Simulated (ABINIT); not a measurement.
A series of runs on SiC (F-43m).

```
Si C
1.0
     0.00000    2.17900    2.17900
     2.17900    0.00000    2.17900
     2.17900    2.17900    0.00000
Si C
1 1
Direct
  0.00000 0.00000 0.00000
  0.25000 0.25000 0.25000
```

The cell and positions come from the Crystallography Open Database and are kept as given unless a step says otherwise.

G0W0 on LDA (6×6×6 mesh, Godby-Needs plasmon pole), bands and screening cutoff raised together. Program: ABINIT 10.8.3.

```
                             run  1000 / bands  G0W0 gap (eV)
529 bands, screening to 598.7 eV          1.89          2.325
365 bands, screening to 466.9 eV          2.74          2.315
248 bands, screening to 359.2 eV         4.032          2.300
162 bands, screening to 269.4 eV         6.173          2.266
 69 bands, screening to 149.7 eV         14.49          2.135
```

**Question.** Fit the values against 1000 / bands by a straight line and predict the withheld run, 108 bands, screening to 203.5 eV (1000 / bands = 9.259). How good is the prediction?

Least squares: the means are x = 5.866 and y = 2.268 eV; Σ(x − x̄)(y − ȳ) = -1.58 and Σ(x − x̄)² = 103.5, so the slope is -0.01527.

G0W0: 2.358 −0.01527 x eV, with an r.m.s. residual of 0.003 eV. It predicts 2.216 eV; the run gave 2.227 eV, a miss of +0.011 eV, 6 % of the range of the series. The prediction is good.

The intercept estimates the gap at the basis limit on this mesh.

Limits: not at the basis limit.

Measured cost of this study's runs, whether or not they are used above (ABINIT, LDA, SiC, 2 atoms, cutoff 37 Ha), all on 4 MPI ranks of Arm Neoverse V1, shared host:

| run | k-mesh | bands | screening cutoff | frequencies | wall time |
| --- | --- | --- | --- | --- | --- |
| SCF | 8×8×8 | – | – | – | 4 s |
| states at fixed density | 6×6×6 | 537 | – | – | 16 s |
| screening | 6×6×6 | 69 | 5.5 Ha | plasmon pole | 23 s |
| G0W0 self-energy | 6×6×6 | 69 | 5.5 Ha | plasmon pole | 5 s |
| screening | 6×6×6 | 108 | 7.5 Ha | plasmon pole | 41 s |
| G0W0 self-energy | 6×6×6 | 108 | 7.5 Ha | plasmon pole | 13 s |
| screening | 6×6×6 | 162 | 9.9 Ha | plasmon pole | 70 s |
| G0W0 self-energy | 6×6×6 | 162 | 9.9 Ha | plasmon pole | 29 s |
| screening | 6×6×6 | 248 | 13.2 Ha | plasmon pole | 2.5 min |
| G0W0 self-energy | 6×6×6 | 248 | 13.2 Ha | plasmon pole | 2.1 min |
| screening | 6×6×6 | 365 | 17.2 Ha | plasmon pole | 6.4 min |
| G0W0 self-energy | 6×6×6 | 365 | 17.2 Ha | plasmon pole | 5.8 min |
| screening | 6×6×6 | 529 | 22 Ha | plasmon pole | 19 min |
| G0W0 self-energy | 6×6×6 | 529 | 22 Ha | plasmon pole | 19 min |

Each time is that of one step. Some steps read the files of earlier runs, which need not all be listed here.

[Paths, hosts, dates, memory and timing lines, banners, echoed tables and standing remarks are left out of the program output.]

[Logs are printed without paths, hosts, clocks, repeated set-up lines and the standing remarks that a program may print on its own settings, such as how far it seeks lower states.]

[Runs of the session that timed out or met a known fault of the program may be left out.]

[Hosts, paths, dates, database ids (printed as entryN), source tags and the programs' standing remarks are cut or masked in the printed files.]

[G0W0 gaps are taken among the corrected bands and points alone; a level outside them can change the order at an edge.]

[Where the unnamed code stands beside ABINIT at settings called matched, ABINIT's density can come from a denser mesh and the files from another edition; pairs whose starting gaps differed by over 0.03 eV were left out, so agreement reads better than it is.]
